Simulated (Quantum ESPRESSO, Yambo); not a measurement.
# Quasiparticle gap of CsI (Pm-3m) in Yambo, part 3 of 3

How does a plane-wave GW calculation on CsI (Pm-3m) run from the first input to the gap?

Quantum ESPRESSO 7.5 and Yambo 5.3.0; PBE and many-body steps on it, plane waves. Known limits of the many-body steps: not at the basis limit.

So far. Step 3 (Bands along the symmetry lines): The gap is 3.639 eV, as in the run before at this level. Step 4 (Empty states on the mesh, 4×4×4 mesh, 350 bands): On this mesh the gap is 3.640 eV.

### 6. Screening and self-energy, 4×4×4 mesh, 350 bands, screening to 156.5 eV

G0W0 replaces the xc potential by the self-energy, built once from these orbitals. Only a window of levels is corrected, while the sums run over the empty bands that the input names.

This step: G0W0 on PBE with spin-orbit coupling, plane waves, norm-conserving pseudopotentials.

File gw4.in:

```
HF_and_locXC
gw0
dyson
ppa
em1d
rim_cut
RandQpts= 1000000
RandGvec= 1 RL
EXXRLvcs= 76 Ry
VXCRLvcs= 304 Ry
Chimod= "HARTREE"
% BndsRnXp
 1 | 350 |
%
NGsBlkXp= 11.5 Ry
% LongDrXp
 1 | 1 | 1 |
%
% GbndRnge
 1 | 350 |
%
DysSolver= "n"
ExtendOut
PPAPntXp= 27.21138 eV
% QPkrange
 1 | 1 | 23 | 30 |
%
```

Run with:

```console
$ OMP_NUM_THREADS=1 mpirun -n 8 yambo -F gw4.in -J gw4 -C gw4 > gw4.log
```

Output:

```text
 Yambo, version 5.3.0

 [02] CORE Variables Setup
 =========================

  [... cell, symmetries and grids as in the set-up ...]

  [02.05] Energies & Occupations
  ==============================

  [X] === General ===
  [X] Electronic Temperature                        :  0.000000  0.000000 [eV K]
  [X] Bosonic    Temperature                        :  0.000000  0.000000 [eV K]
  [X] Finite Temperature mode                       : no
  [X] El. density                                   :  0.27300E+24 [cm-3]
  [X] Fermi Level                                   :  4.390599 [eV]

  [X] === Gaps and Widths ===
  [X] Conduction Band Min                           :  3.639511 [eV]
  [X] Valence Band Max                              :  0.000000 [eV]
  [X] Filled Bands                                  :  26
  [X] Empty Bands                                   :    27   350
  [X] Direct Gap                                    :  3.639511 [eV]
  [X] Direct Gap localized at k                     :  1
  [X] Indirect Gap                                  :  3.639511 [eV]
  [X] Indirect Gap between kpts                     :  1  1
  [X] Last valence band width                       :  1.314723 [eV]
  [X] 1st conduction band width                     :  2.991021 [eV]

 [03] Transferred momenta grid and indexing
 ==========================================

 IBZ Q-points                                      :  10
 BZ  Q-points                                      :   64

 K/Q-points units:
 rlu = crystal or reduced units; cc = cartesian coordinates; iku = interal k-units

 Q [ 1]         [rlu]:  0.000000  0.000000  0.000000
 Q [ 2]         [rlu]:  0.000000  0.000000  0.250000
 Q [ 3]         [rlu]:  0.000000  0.000000 -0.500000
 Q [ 4]         [rlu]:  0.000000  0.250000  0.250000
 Q [ 5]         [rlu]:  0.000000  0.250000 -0.500000
 Q [ 6]         [rlu]:  0.000000 -0.500000 -0.500000
 Q [ 7]         [rlu]:  0.250000  0.250000  0.250000
 Q [ 8]         [rlu]:  0.250000  0.250000 -0.500000
 Q [ 9]         [rlu]:  0.250000 -0.500000 -0.500000
 Q [10]         [rlu]: -0.500000 -0.500000 -0.500000

 [04] Coloumb potential Random Integration (RIM)
 ===============================================

  [04.01] RIM initialization
  ==========================

  * Diagonal components only detected *

  8 x (sBL volume)        :  0.048244 [a.u.]
  sBZ random points       :  1000000
  Points outside the sBZ  :   7992674
  RL volume               :  0.385954 [a.u.]
  Integrated volume       :  0.386308 [a.u.]

  [04.02] RIM integrals
  =====================

  Gamma point sphere radius             :  0.066034 [a.u.]
  Points outside the sphere             :   799758
  [Int_sBZ(q=0) 1/q^2]*(Vol_sBZ)^(-1/3) =:  7.677921
                                 should be <:  7.795600

  Summary of Coulomb integrals for non-metallic bands |Q|[au] RIM/Bare

  Q [1] 0.100000E-4 0.984904 * Q [2] 0.182020 1.050352
  Q [4] 0.257415 1.048056 * Q [7] 0.315267 1.034451
  Q [3] 0.364040 1.019613 * Q [5] 0.407009 1.017752
  Q [8] 0.445856 1.015471 * Q [6] 0.514830 1.012155
  Q [9] 0.546059 1.010963 * Q [10] 0.630535 1.008585

 [05] Dipoles
 ============

  [05.01] Setup: observables and procedures
  =========================================

  [WARNING] [x,Vnl] slows the Dipoles computation. To neglect it rename the ns.kb_pp file

 [06] Dynamic Dielectric Matrix (PPA)
 ====================================

 [SLK-Inversion]  Pools        :  2
 [SLK-Inversion]  BLACS grid   :  2  2

 [WR./gw4//ndb.pp]---------------------------------------------------------------
  Brillouin Zone Q/K grids (IBZ/BZ)                :   10   64   10   64
  RL vectors                                       :   8829 [WF]
  Coulomb cutoff potential                         : none
  Electronic Temperature                           :  0.000000 [K]
  Bosonic    Temperature                           :  0.000000 [K]
  PPA    diel. fun.  energies                      : Perdew, Burke & Ernzerhof(X)+Perdew, Burke & Ernzerhof(C)
  wavefunctions                                    : Perdew, Burke & Ernzerhof(X)+Perdew, Burke & Ernzerhof(C)
  Global Gauge                                     : length
  X matrix size                                    :   485
  X band range                                     :     1   350
  X e/h energy range                               : -1.000000 -1.000000 [eV]
  X Time ordering                                  : R
  X Hxc Kernel                                     : HARTREE
  X Drude frequency                                :  0.000000  0.000000
  X poles                                          :  100.0000 [o/o]
  RL vectors in the sum                            :   8829
  [r,Vnl] included                                 : yes
  Field direction                                  :  0.577350E-5  0.577350E-5  0.577350E-5
  BZ energy Double Grid                            : no
  BZ energy DbGd points                            : 0
  BZ Q point size factor                           : -1.000000
  X Optical Averaged directions                    : none

 [07] Local Exchange-Correlation + Non-Local Fock
 ================================================

 [VXC] Plane waves :   57555
 [EXS] Plane waves :   7153

 QP @ state[ 1 ] K range:  1  1
 QP @ state[ 1 ] b range:  23  30

 [xc] Functional : Perdew, Burke & Ernzerhof(X)+Perdew, Burke & Ernzerhof(C)
 [xc] LIBXC used to calculate xc functional
  PP Number of Atomic Species                      :  2
  NLCC RL compoments                               :   57555
  PP Number of Atomic Species                      :  2
  NLCC RL compoments                               :   57555

 [xc] E_xc :  -13.92967 [Ha]
      E_xc :  -27.85934 [Ry]

  Local XC kind (lXC) : Perdew, Burke & Ernzerhof(X)+Perdew, Burke & Ernzerhof(C)
  Non-Local XC kind (nlXC) : Hartree-Fock

  Corrections @ K [1] :  [eV]
 <23|nlXC|23> = -15.94608  0.60107E-18 <23|lXC|23> = -12.16548 -0.131195E-8
 <24|nlXC|24> = -15.94612 -0.56441E-17 <24|lXC|24> = -12.16548 -0.147003E-8
 <25|nlXC|25> = -15.94611  0.12548E-17 <25|lXC|25> = -12.16548 -0.66728E-09
 <26|nlXC|26> = -15.94608  0.15947E-16 <26|lXC|26> = -12.16548 -0.240264E-8
 <27|nlXC|27> = -3.904443 -0.18652E-17 <27|lXC|27> = -7.449218 -0.105430E-8
 <28|nlXC|28> = -3.904443 -0.12763E-17 <28|lXC|28> = -7.449217 -0.71748E-09
 <29|nlXC|29> = -3.277831  0.22122E-18 <29|lXC|29> = -7.008342 -0.25044E-09
 <30|nlXC|30> = -3.277840  0.22500E-18 <30|lXC|30> = -7.008342 -0.79468E-10

 [08] Dyson equation: Newton solver
 ==================================

  [08.01] G0W0 (W PPA)
  ====================

  [  GW  ] Bands range     :     1   350
  [GW/PPA] G damping       :  0.100000 [eV]

  QP @ state[ 1 ] K range:  1  1
  QP @ state[ 1 ] b range:  23  30

   Sc/G bands                                       :     1   350
   Sc/G damping                                     :  0.100000 ev
   Sc bands terminator                              : no
   Sx RL components                                 :   7153

   QP @ state[ 1 ] K range                          :  1  1
   QP @ state[ 1 ] b range                          :  23  30
   GF energies kind                                 : Perdew, Burke & Ernzerhof(X)+Perdew, Burke & Ernzerhof(C)
   GF WF`s kind                                     : Perdew, Burke & Ernzerhof(X)+Perdew, Burke & Ernzerhof(C)
   Xs energies kind                                 : Perdew, Burke & Ernzerhof(X)+Perdew, Burke & Ernzerhof(C)
   Xs WF`s kind                                     : Perdew, Burke & Ernzerhof(X)+Perdew, Burke & Ernzerhof(C)

 [11] Game Over & Game summary
```

Numbers from this step:

| Quantity | Value |
| --- | --- |
| G0W0 gap on the points computed | 5.900 eV |
| starting gap on the mesh | 3.640 eV |
| k of the valence top | 0, 0, 0 |
| k of the conduction bottom | 0, 0, 0 |
| least direct G0W0 gap on the computed points | 5.900 eV |
| Z at the valence top | 0.8198 |
| Z at the conduction bottom | 0.8551 |

The gap on the mesh goes from 3.64 eV to 5.90 eV, a correction of +2.26 eV.

Limits: finite bands, cutoff and mesh. v1 is the top filled band, c1 the lowest empty one. The levels before and after the correction (eV, zero at the valence-band top of each column):

|  | conduction bottom | valence top |
| --- | --- | --- |
| Kohn-Sham | 3.64 | 0.00 |
| G0W0 | 5.90 | 0.00 |

|  | level | energy (eV) |
| --- | --- | --- |
| Kohn-Sham | Γ v4-v1 | 0.000 |
| Kohn-Sham | Γ c1-c2 | 3.640 |
| Kohn-Sham | Γ c3-c4 | 3.946 |
| G0W0 | Γ v4-v1 | 0.000 |
| G0W0 | Γ c1-c2 | 5.900 |
| G0W0 | Γ c3-c4 | 6.389 |

### 7. Where the time went

Times are wall times on the hardware named with each run, good to a factor of about two.

| step | time | memory (GiB) |
| --- | --- | --- |
| ground state | 20 s | 1.1 |
| bands along the symmetry lines | 22 s | 1.0 |
| empty states on the mesh | 2.5 min | 2.3 |

### 8. Results

| Quantity | Value |
| --- | --- |
| PBE gap | 3.64 eV, direct |
| G0W0 gap on the mesh | 5.90 eV |
| GW settings | 4×4×4 mesh, 350 bands, screening to 156.5 eV, Godby-Needs plasmon pole |
| known limits | not at the basis limit |

**Reading.** G0W0 moves the gap on the mesh from 3.64 eV to 5.90 eV (+2.26 eV), with Z of 0.82 and 0.86 at the edges. Only 1 of the mesh's irreducible points was corrected, so a valley elsewhere could overtake. The dearest step here is «screening and self-energy». Bands and cutoff are finite, so the gap is not at the basis limit. The miss can reach some tenths of an eV and take either sign; the mesh is an error of its own. In the G0W0 run levels were corrected at 1 k point alone, so a gap called «on the mesh» is the least over those, and an edge elsewhere would be missed.

[Paths, hosts, dates, memory and timing lines, banners, echoed tables and standing remarks are left out of the program output.]

[Logs are printed without paths, hosts, clocks, repeated set-up lines and the standing remarks that a program may print on its own settings, such as how far it seeks lower states.]

[Runs of the session that timed out or met a known fault of the program may be left out.]

[Hosts, paths, dates, database ids (printed as entryN), source tags and the programs' standing remarks are cut or masked in the printed files.]
